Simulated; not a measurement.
# Charge state −1 of Hf_Si in SiC (F-43m), part 2 of 2

How does the lattice of SiC (F-43m) respond to Hf_Si at charge −1, and which states lie at the filling edge? The model is a cell of 54 host atoms with 1 Si taken out and 1 Hf put in.

Plane-wave PAW DFT, r2SCAN; relaxation and single points of a defect supercell at fixed charge in a uniform background.

So far: The structure; Relaxation, r2SCAN.

### Step 3. Single point

Level of this step: plane-wave PAW DFT, r2SCAN; single point of a charged defect supercell on the structure relaxed with r2SCAN; PAW set soft_1.

This run also reports how far each state near the gap is spread, and the spin density at the nuclei.

File qm1_M1.point/input.yaml:

```yaml
crystal:
  checkpoint: "../qm1_M1.relax.run"
  host: checkpoint
total_charge: -1
basis:
  ecutwfc: 500
  xc_grid: 2
hamiltonian:
  xc: r2scan
  pseudopotentials: { kind: paw, paw: { folder: soft_1 } }
kpoints:
  mp_grid: { grid: [2, 2, 2], shift: [0.5, 0.5, 0.5] }
magnetization:
  spin_polarized: true
  initial_magnetization: 1
  spin_locking: { lock_magnetization: hard }
scf:
  occupations: { method: fixed }
  max_iter: 80
output:
  forces: true
  eigenvalues: true
  charged_corrections:
    epsilon: 7.06
    static_epsilon: 10.43
    defect_position: [0.333333, 0.666667, 0.666667]
  eigenstates: { localisation: true }
  populations: true
  efg: {}
  band_densities: [{ bands: [v1, v1] }, { bands: [c1, c1] }]
  write_density: true
  write_potential: true
  volumetric_format: npy
  elf: true
checkpoint:
  read: "../qm1_M1.relax.run"
  write: "../qm1_M1.point.run"
  compress: false
  write_wavefunctions: false
  write_every: 100000
```

Command:

```sh
$ dft run input.yaml --threads 4 --pin off --max-ram 7536MiB --backend cpu --events-out ev --progress --plain --runs-dir out
```

Numbers of over 12 decimals in the logs are rounded to 6 here.

What it wrote:

```text
[...]
Warning: at least one further symmetry operation maps every atom of the structure, as the run holds it, onto an atom to within 2.42e-5 (fractional), and is not used: no operation is sought that the atoms, as the run holds them, miss by more than 2.00e-5, [...]
[...]
crystal.checkpoint: the structure is that of <dir>, a `relax` run, at its step 7: its result, under r2scan at a charge of -1 e; 54 atoms read, 0 with a starting moment; crystal.structure_sha256 for this input is
Hf: output.efg is read without spin–orbit coupling, which moves field gradients at and beside such atoms by some per cent and up to a factor of two; PAW files take it under magnetization.noncollinear and magnetization.spin_orbit
[...]
Crystal: 54 atoms, lattice volume = 558.142 Å³
Basis set: ecut = 500 eV, 14163 PW (Γ), exchange–correlation on 144×144×144 points (8 copies of the dense FFT grid, shifted against one another)
Bands: 174, of which v1, the nominal top of the filled ones, is band 120 counted from 1 (119 counted from 0)
Symmetry: 1 space group operations
[...]
k-points: 4 of 8 (time reversal used)
[...]
Stability of the state it starts from, as read at its close in the collinear treatment: not read, because the mixer in use, unlike msr1, does not test its closes by its own steps (another_mixer); its run was given moments
Starting moments: Σ|m| = 1 μB on 54 of 54 sites; this step starts from the density that it was given
[...]
SCF iter   1: F=—  HF=-39146.592022 eV  |F-HF|=—  |Δ(HF+E_count)|=         —  Δρ=8.13e-7 (↑8.12e-7 ↓8.13e-7)  dr2=9.10e-9  dr2_τ=6.57e-11  dr2_m=7.85e-13  M=1.000 μB ∫|m|=1.041 μB  β_m=1.20  ethr=1.20e-11  ⟨swp⟩=3.0  Hψ=3300  notcnv=0
[...]
SCF iter   2: F=-39146.592022 eV  HF=-39146.592022 eV  |F-HF|=3.55e-9  |Δ(HF+E_count)|=   2.72e-9  Δρ=6.24e-7 (↑6.24e-7 ↓6.24e-7)  dr2=5.52e-9  dr2_τ=3.86e-11  dr2_m=3.64e-14  M=1.000 μB ∫|m|=1.041 μB  ethr=3.81e-12  ⟨swp⟩=6.0  Hψ=5900  notcnv=0
SCF 1 converged in 2 iterations: F = -39146.592022 eV  dr2 = 5.52e-9
[...]
this state was not tested for a lower state beside it, because the mixer in use, unlike msr1, does not test its closes by its own steps (another_mixer; see scf.mixing.algorithm and scf.lower_state_search)
SCF converged after 2 iterations
Magnetization: 1.0000 μB (120.0000 up, 119.0000 down)
Absolute magnetization: 1.0443 μB (∫|ρ↑−ρ↓|, with the PAW one-centre terms)
[...]
Per-site moments (μB) at R_I (Å): [(0.00374874, 0.778181), (0.000918458, 0.777778), (0.00380749, 0.777782), [... 51 left out ...]
Free energy (F): -39146.592022 eV
[...]
Internal energy: -39146.592022 eV  (E = F + TS)
E sigma→0 (E₀):  -39146.592022 eV
Fermi energy:    12.251513 (↑ 12.507593, ↓ 9.702771) eV
[...]
--- Forces (eV/Å), atoms counted from 1 ---
  atom   1  Si    -0.00555514     0.00269722     0.00011507
  atom   2  C     -0.00135054     0.00017950    -0.00008848
  [... 15 atoms left out ...]
  atom  18  C      0.00038450     0.00146554     0.00156047
  [... 10 atoms left out ...]
  atom  29  Si     0.00236780     0.00119742     0.00195130
  atom  30  C      0.00098370     0.00080855     0.00247639
  [... 2 atoms left out ...]
  atom  33  Si     0.00350857     0.00103498    -0.00053748
  atom  34  C      0.00029386     0.00115015     0.00231498
  atom  35  Hf     0.00472822     0.00526127     0.00573664
  atom  36  C     -0.00532231    -0.00227722    -0.00311807
  [... 10 atoms left out ...]
  atom  47  Si     0.00422481    -0.00169177     0.00037779
  [... 3 atoms left out ...]
  atom  51  Si     0.00368074     0.00181875    -0.00154096
  [... 1 atom left out ...]
  atom  53  Si    -0.00048207    -0.00612045    -0.00589337
  [... 1 atom left out ...]
  max |Σ_I F_I| component: 1.77e-3 eV/Å
--- PAW observables at the nuclei: V_zz in 10²¹ V/m², potentials from the cell's mean, atoms counted from 1 ---
  [... 34 lines on atoms farther from the defect left out ...]
  atom  18  C  V_zz =    -2.150777   η = 0.0045   by run symmetry: allowed
            electrostatic potential = -419.844862 V   contact ρ = 865.896033 e/Å³   contact ρ_s (e/Å³): all electrons +0.029851, valence +0.030761
  [... 20 lines on atoms farther from the defect left out ...]
  atom  29  Si V_zz =    -0.754289   η = 0.7911   by run symmetry: allowed
[...]
atom  30  C  V_zz =    -2.150999   η = 0.0046   by run symmetry: allowed
[...]
atom  33  Si V_zz =    -0.754235   η = 0.7960   by run symmetry: allowed
[...]
atom  34  C  V_zz =    -2.150151   η = 0.0047   by run symmetry: allowed
[...]
atom  35  Hf V_zz =    -2.986731   η = 0.0043   by run symmetry: allowed
[...]
atom  36  C  V_zz =    -2.225148   η = 0.0003   by run symmetry: allowed
[...]
atom  47  Si V_zz =    -0.777069   η = 0.9217   by run symmetry: allowed
[...]
atom  51  Si V_zz =    -0.776904   η = 0.9266   by run symmetry: allowed
[...]
atom  53  Si V_zz =    +0.759201   η = 0.9610   by run symmetry: allowed
[...]
--- Charged-cell corrections in eV (Makov–Payne, q = -1.000 e, ε = 7.060 of the electrons, 10.430 with the ions) ---
[...]
E_corr1          = +0.357746  (monopole, q²α_M/2εL)
  F Makov-Payne    = n/a  (the rows are of the electrons' constant alone; dft place-levels tells what screens the charge)
[...]
--- Band table (eV; the first three rows and the last of 8) ---
[...]
[... further k-points left out ...]
--- Löwdin populations: 54 sites ---
  site symbol       q [e]    m [muB]
     0     Si      2.9689     0.0206
     1      C      4.9804     0.0044
  [... 15 atoms left out ...]
    17      C      4.9952     0.0088
  [... 10 atoms left out ...]
    28     Si      2.9634     0.0261
    29      C      4.9951     0.0088
  [... 2 atoms left out ...]
    32     Si      2.9634     0.0261
    33      C      4.9951     0.0088
    34     Hf     24.9890     0.0656
    35      C      5.0010     0.0169
  [... 10 atoms left out ...]
    46     Si      2.9636     0.0228
  [... 3 atoms left out ...]
    50     Si      2.9637     0.0228
  [... 1 atom left out ...]
    52     Si      2.9635     0.0247
  [... 1 atom left out ...]
  spilling = 0.009719 (of n_electrons = 239.000000)
--- Band densities, each state counted as filled ---
  window                                       electrons  max residual (eV)  cut levels
  bands: [v1, v1]                    1.000000 + 1.000000             1.7e-5           0
  bands: [c1, c1]                    1.000000 + 1.000000             1.6e-5           2
```

Elapsed: 64 s, on 4 threads of Arm Neoverse V1, shared host; peak memory 2.9 GiB; 4 min of CPU time.

States next to the filling edge at the first k-point, on the run's own zero (eigenstates.tsv). The participation number counts the atoms that a state is spread over, of 54; bands count from 0.

| spin | band | energy (eV) | occupation | participation | largest share on | share |
| --- | --- | --- | --- | --- | --- | --- |
| down | 113 | 9.042 | 1.00 | 33.1 | C28 | 0.08 |
| down | 114 | 9.348 | 1.00 | 10.2 | C36 | 0.26 |
| down | 115 | 9.402 | 1.00 | 19.1 | C34 | 0.15 |
| down | 116 | 9.403 | 1.00 | 19.1 | C30 | 0.15 |
| down | 117 | 9.682 | 1.00 | 38.3 | C32 | 0.05 |
| down | 118 | 9.682 | 1.00 | 38.3 | C54 | 0.05 |
| down | 119 | 12.651 | 0.00 | 47.7 | Hf35 | 0.04 |
| down | 120 | 12.717 | 0.00 | 48.9 | Hf35 | 0.04 |
| down | 121 | 12.717 | 0.00 | 48.9 | Hf35 | 0.04 |
| down | 122 | 13.240 | 0.00 | 30.4 | Hf35 | 0.13 |
| down | 123 | 13.240 | 0.00 | 30.3 | Hf35 | 0.13 |
| up | 114 | 9.312 | 1.00 | 10.8 | C36 | 0.25 |
| up | 115 | 9.385 | 1.00 | 19.2 | C34 | 0.15 |
| up | 116 | 9.385 | 1.00 | 19.2 | C30 | 0.15 |
| up | 117 | 9.669 | 1.00 | 38.7 | C32 | 0.04 |
| up | 118 | 9.669 | 1.00 | 38.7 | C54 | 0.04 |
| up | 119 | 12.508 | 1.00 | 46.7 | Hf35 | 0.05 |
| up | 120 | 12.627 | 0.00 | 48.8 | Hf35 | 0.05 |
| up | 121 | 12.627 | 0.00 | 48.8 | Hf35 | 0.05 |
| up | 122 | 13.171 | 0.00 | 32.9 | Hf35 | 0.12 |
| up | 123 | 13.172 | 0.00 | 32.9 | Hf35 | 0.12 |
| up | 124 | 13.199 | 0.00 | 44.7 | Hf35 | 0.06 |

Löwdin populations of the atoms near the centre, and their excess over far atoms of the same element, which can also hold differences between inequivalent host sites (the log counts sites from 0):

| atom | distance from the centre (Å) | electrons | excess |
| --- | --- | --- | --- |
| Hf35 | 0.00 | 24.989 | - |
| C34 | 2.07 | 4.995 | 0.012 |
| C30 | 2.08 | 4.995 | 0.012 |
| C18 | 2.08 | 4.995 | 0.012 |
| C36 | 2.08 | 5.001 | 0.018 |
| Si51 | 3.10 | 2.964 | -0.003 |
| Si33 | 3.10 | 2.963 | -0.003 |
| Si47 | 3.10 | 2.964 | -0.003 |

The atoms' spheres hold 0.18 of the 1 μB, none over 0.02 μB.

Isotropic hyperfine couplings from the contact spin densities (Fermi contact term with core polarisation, no dipolar part), the largest:

| atom | isotope | distance from the centre (Å) | contact spin density (e/Å³) | A (MHz) |
| --- | --- | --- | --- | --- |
| C10 | 13C | 5.66 | 0.229 | 38.1 |
| C32 | 13C | 4.74 | 0.167 | 27.9 |
| C24 | 13C | 4.75 | 0.167 | 27.8 |
| C54 | 13C | 4.75 | 0.167 | 27.8 |
| C50 | 13C | 4.74 | 0.160 | 26.6 |
| C42 | 13C | 4.75 | 0.159 | 26.6 |
| C20 | 13C | 4.75 | 0.159 | 26.6 |
| C38 | 13C | 5.66 | 0.147 | 24.5 |
| C12 | 13C | 3.62 | 0.131 | 21.9 |
| C28 | 13C | 3.61 | 0.131 | 21.9 |

Spin density in the ac plane at fractional y = 0.667, through the centre, with atoms of Si and Hf within 0.45 Å of it.

Values in units of 1e-2 e/Å³, 13 rows by 16 columns, each cell a mean:
```
 0.1  0.5  0.6  0.6  0.8  0.3  0.1  0.2  0.3  0.4  0.3  0.1  0.2  0.2  0.2  0.3
 0.1  0.2  0.5  0.7  0.7  0.5  0.1  0.2  0.3  0.3  0.3  0.1  0.2  0.2  0.3  0.3
 0.2 -0.1  0.1  0.3  0.5  0.3  0.1  0.0  0.2  0.2  0.2  0.1  0.2  0.2  0.2  0.3
 0.1  0.1  0.2  0.3  0.6  0.7  0.5  0.1  0.1  0.1  0.1  0.1  0.1  0.1  0.0  0.1
 0.1  0.6  0.8  0.7  0.4  0.6  0.4  0.4  0.6  0.7  0.3  0.1  0.3  0.2  0.3  0.2
 0.2  0.3  0.8  1.0  0.9  0.5  0.4  0.4  0.7  0.8  0.6  0.1  0.3  0.4  0.3  0.4
 0.1  0.0  0.1  0.7  1.0  0.6  0.1  0.1  0.4  0.7  0.5  0.0  0.0  0.2  0.3  0.2
 0.0  0.0  0.0  0.1  0.5  0.4  0.0 -0.1  0.1  0.3  0.4  0.0  0.0  0.1  0.1  0.1
 0.0  0.1  0.2  0.2  0.2  0.1  0.1  0.2  0.2  0.2  0.1  0.1  0.2  0.2  0.2  0.1
 0.1  0.1  0.2  0.3  0.4  0.2  0.1  0.3  0.3  0.3  0.2  0.1  0.2  0.3  0.4  0.4
 0.2  0.1  0.2  0.3  0.3  0.2  0.1  0.1  0.2  0.2  0.2  0.1  0.1  0.2  0.3  0.3
 0.2  0.0  0.0  0.2  0.3  0.2  0.1  0.2  0.1  0.2  0.2  0.1  0.1  0.1  0.2  0.3
 0.1  0.1  0.1  0.2  0.2  0.1  0.1  0.1  0.2  0.1  0.1  0.1  0.1  0.1  0.1  0.1
```
Columns run along a (9.2 Å), rows up along c (9.2 Å). Atoms in or near the plane, at fractional coordinates: Si at (0.00, 0.00), Si at (0.00, 0.33), Si at (0.00, 0.67), Si at (0.33, 0.00), Si at (0.33, 0.33), Hf at (0.33, 0.67), Si at (0.67, 0.00), Si at (0.67, 0.33), Si at (0.67, 0.67).

Valence density in the ac plane at fractional y = 0.667, through the centre, with atoms of Si and Hf within 0.45 Å of it. It is the smooth field of the valence electrons, not physical close to the nuclei.

Values in e/Å³, 13 rows by 16 columns, each cell a mean:
```
 0  0  0  0  0  0  0  0  0  0  0  0  0  0  0  0
 1  1  0  0  0  0  1  0  0  0  0  1  1  0  0  0
 1  1  1  0  1  1  1  1  1  0  0  1  1  1  0  0
 0  1  1  1  9 16  2  1  1  0  0  1  1  1  1  0
 0  0  0  0  6 31 12  1  0  0  0  0  0  0  0  0
 0  1  0  0  0  2  2  1  0  0  0  1  0  0  0  0
 1  1  1  0  0  0  1  1  0  0  0  1  1  0  0  0
 1  1  1  1  0  0  1  1  1  0  0  1  1  1  1  0
 0  0  0  0  0  0  0  0  0  0  0  0  0  0  0  0
 0  0  0  0  0  0  0  0  0  0  0  0  0  0  0  0
 1  1  0  0  0  0  1  1  0  0  0  1  1  0  0  0
 1  1  1  1  0  0  1  1  1  0  0  1  1  1  0  0
 0  1  1  1  0  0  1  1  1  0  0  0  1  1  1  0
```
Columns run along a (9.2 Å), rows up along c (9.2 Å). Atoms in or near the plane, at fractional coordinates: Si at (0.00, 0.00), Si at (0.00, 0.33), Si at (0.00, 0.67), Si at (0.33, 0.00), Si at (0.33, 0.33), Hf at (0.33, 0.67), Si at (0.67, 0.00), Si at (0.67, 0.33), Si at (0.67, 0.67).

Electrostatic potential energy in the ac plane at fractional y = 0.667, through the centre, with atoms of Si and Hf within 0.45 Å of it. With pseudopotentials it is smooth inside the atoms' cores, unlike the true potential.

Values in eV, 13 rows by 16 columns, each cell a mean:
```
-18 -15   8  10  -4 -16 -21   2  11   2 -15 -20  -7  10   8 -12
  3   3   9  10  10   6   2   7  11  11   8   1   4  11  11  10
  6   1   7   4  -2   3   6   2   8   4   4   5  -2   7   6   3
-14   2   8  -3 -20 -17  -8   6   6 -14 -18 -11   2   5  -7 -20
-13 -14   8   5 -15 -13 -19  -1   9  -4 -14 -17  -6  10   3 -17
 -7  -4   8  11   5  -7 -12   0   9  10   2  -8   0  10  11   5
  8   2   7  10   8   9   7   7  10   9   9   6   2   9   9   9
 -7   1   1   3 -15 -11   2   1   5  -9 -15  -2  -1   4  -3 -17
-10 -10   9   6 -18  -7 -16   5   8 -10 -11 -16  -2   9  -1 -17
-16 -12   7  11   2 -14 -17   3  11   7  -9 -18  -6  10  10  -3
  8   4   9  11  10   9   4   7  11  11  10   6   5  10  11  10
  1  -1   1   5  -8  -3   1  -3   6  -3  -5   3  -3   4   0  -8
-14  -3   7   3 -20 -10 -12   6   7 -15 -13 -15   2   8  -6 -17
```
Columns run along a (9.2 Å; values clipped at the 3rd and 97th percentile), rows up along c (9.2 Å). Atoms in or near the plane, at fractional coordinates: Si at (0.00, 0.00), Si at (0.00, 0.33), Si at (0.00, 0.67), Si at (0.33, 0.00), Si at (0.33, 0.33), Hf at (0.33, 0.67), Si at (0.67, 0.00), Si at (0.67, 0.33), Si at (0.67, 0.67).

From the caveats of place-levels on the r2SCAN run of this state at a 2×2×2 shifted mesh, each cut to its opening words:

- charge −1 (1 μB): it parts from the run at its places by a charge that spreads by about 2.6 Å along one vector (1.3 Å or more is wide), by its potential at epsilon 7.06, taken [...]
- charge −1 (1 μB): a band-filling correction moves a carrier to the host's band edge, which changes its energy by -0.623 eV
- charge −1 (1 μB): its alignment with the host at atomic sites is doubtful: the mean over the far sites moves by +0.1231 eV from their farther parts to their nearer, more than [...]
- charge −1 (1 μB): flagged: stability check not made

### Step 4. What came out

* charge: −1
* total moment: 1.00 μB, locked in the input
* energy gained in the first finished relaxation of this state as set up: 4.10 eV, from the randomly displaced start
* largest displacement from the ideal sites: 0.19 Å
* neighbours of Hf35: C 2.07, C 2.08, C 2.08, C 2.08, Si 3.10, Si 3.10, Si 3.10, Si 3.10, Si 3.10, Si 3.10, Si 3.10, Si 3.10, Si 3.10, Si 3.11 Å
* move of Hf35 off its site: 0.01 Å
* states at the filling edge: highest filled above lowest empty

At charge −1 the cell relaxes by 4.10 eV from its start (a figure that depends in part on that start) in its first finished relaxation; after the last one (r2SCAN) atoms stand up to 0.19 Å from the ideal sites. place-levels (r2SCAN) holds charge −1 at 1 μB, and puts (0/−1) at 1.77 eV (with band filling) above the valence top, with a gap of 1.71 eV. The energy fell by 4.098 eV from the randomly displaced start; against the sites as typed, C36 ends farthest off, by 0.19 Å, once the mean shift is taken out. Against a neutral run at the same places, place-levels reads the difference in charge as wide (2.60 Å where it is widest against the cell, wide from 1.31 Å); the carrier so read can be that of either run. Under r2SCAN at a 2×2×2 shifted mesh, the highest filled level lies above the lowest empty one, over k-points or spin channels, which fixed occupations don't describe. Under r2SCAN at a 2×2×2 shifted mesh, the place-levels run that reads this state adds a band-filling term of -0.62 eV, which it does where it finds carriers beyond a band edge of the host. Under r2SCAN the spin or a carrier reads as spread out; as far as it is, those hyperfine couplings shrink as the cell grows and aren't those of a centre alone. What this leaves open: r2SCAN makes the gap too small and tends to spread out bound carriers; spin–orbit coupling, which can matter with heavy atoms, is left out.

[Logs are printed without paths, hosts, clocks, repeated set-up lines and the standing remarks that a program may print on its own settings, such as how far it seeks lower states.]

[Hosts, paths, dates, database ids (printed as entryN), source tags and the programs' standing remarks are cut or masked in the printed files.]

[A defect's name tells the site on which it was built; relaxed atoms can leave that site.]

[For some hosts the program warned that the k-mesh of the response run may be too coarse for force constants and the static dielectric constant; such warnings are not shown here.]
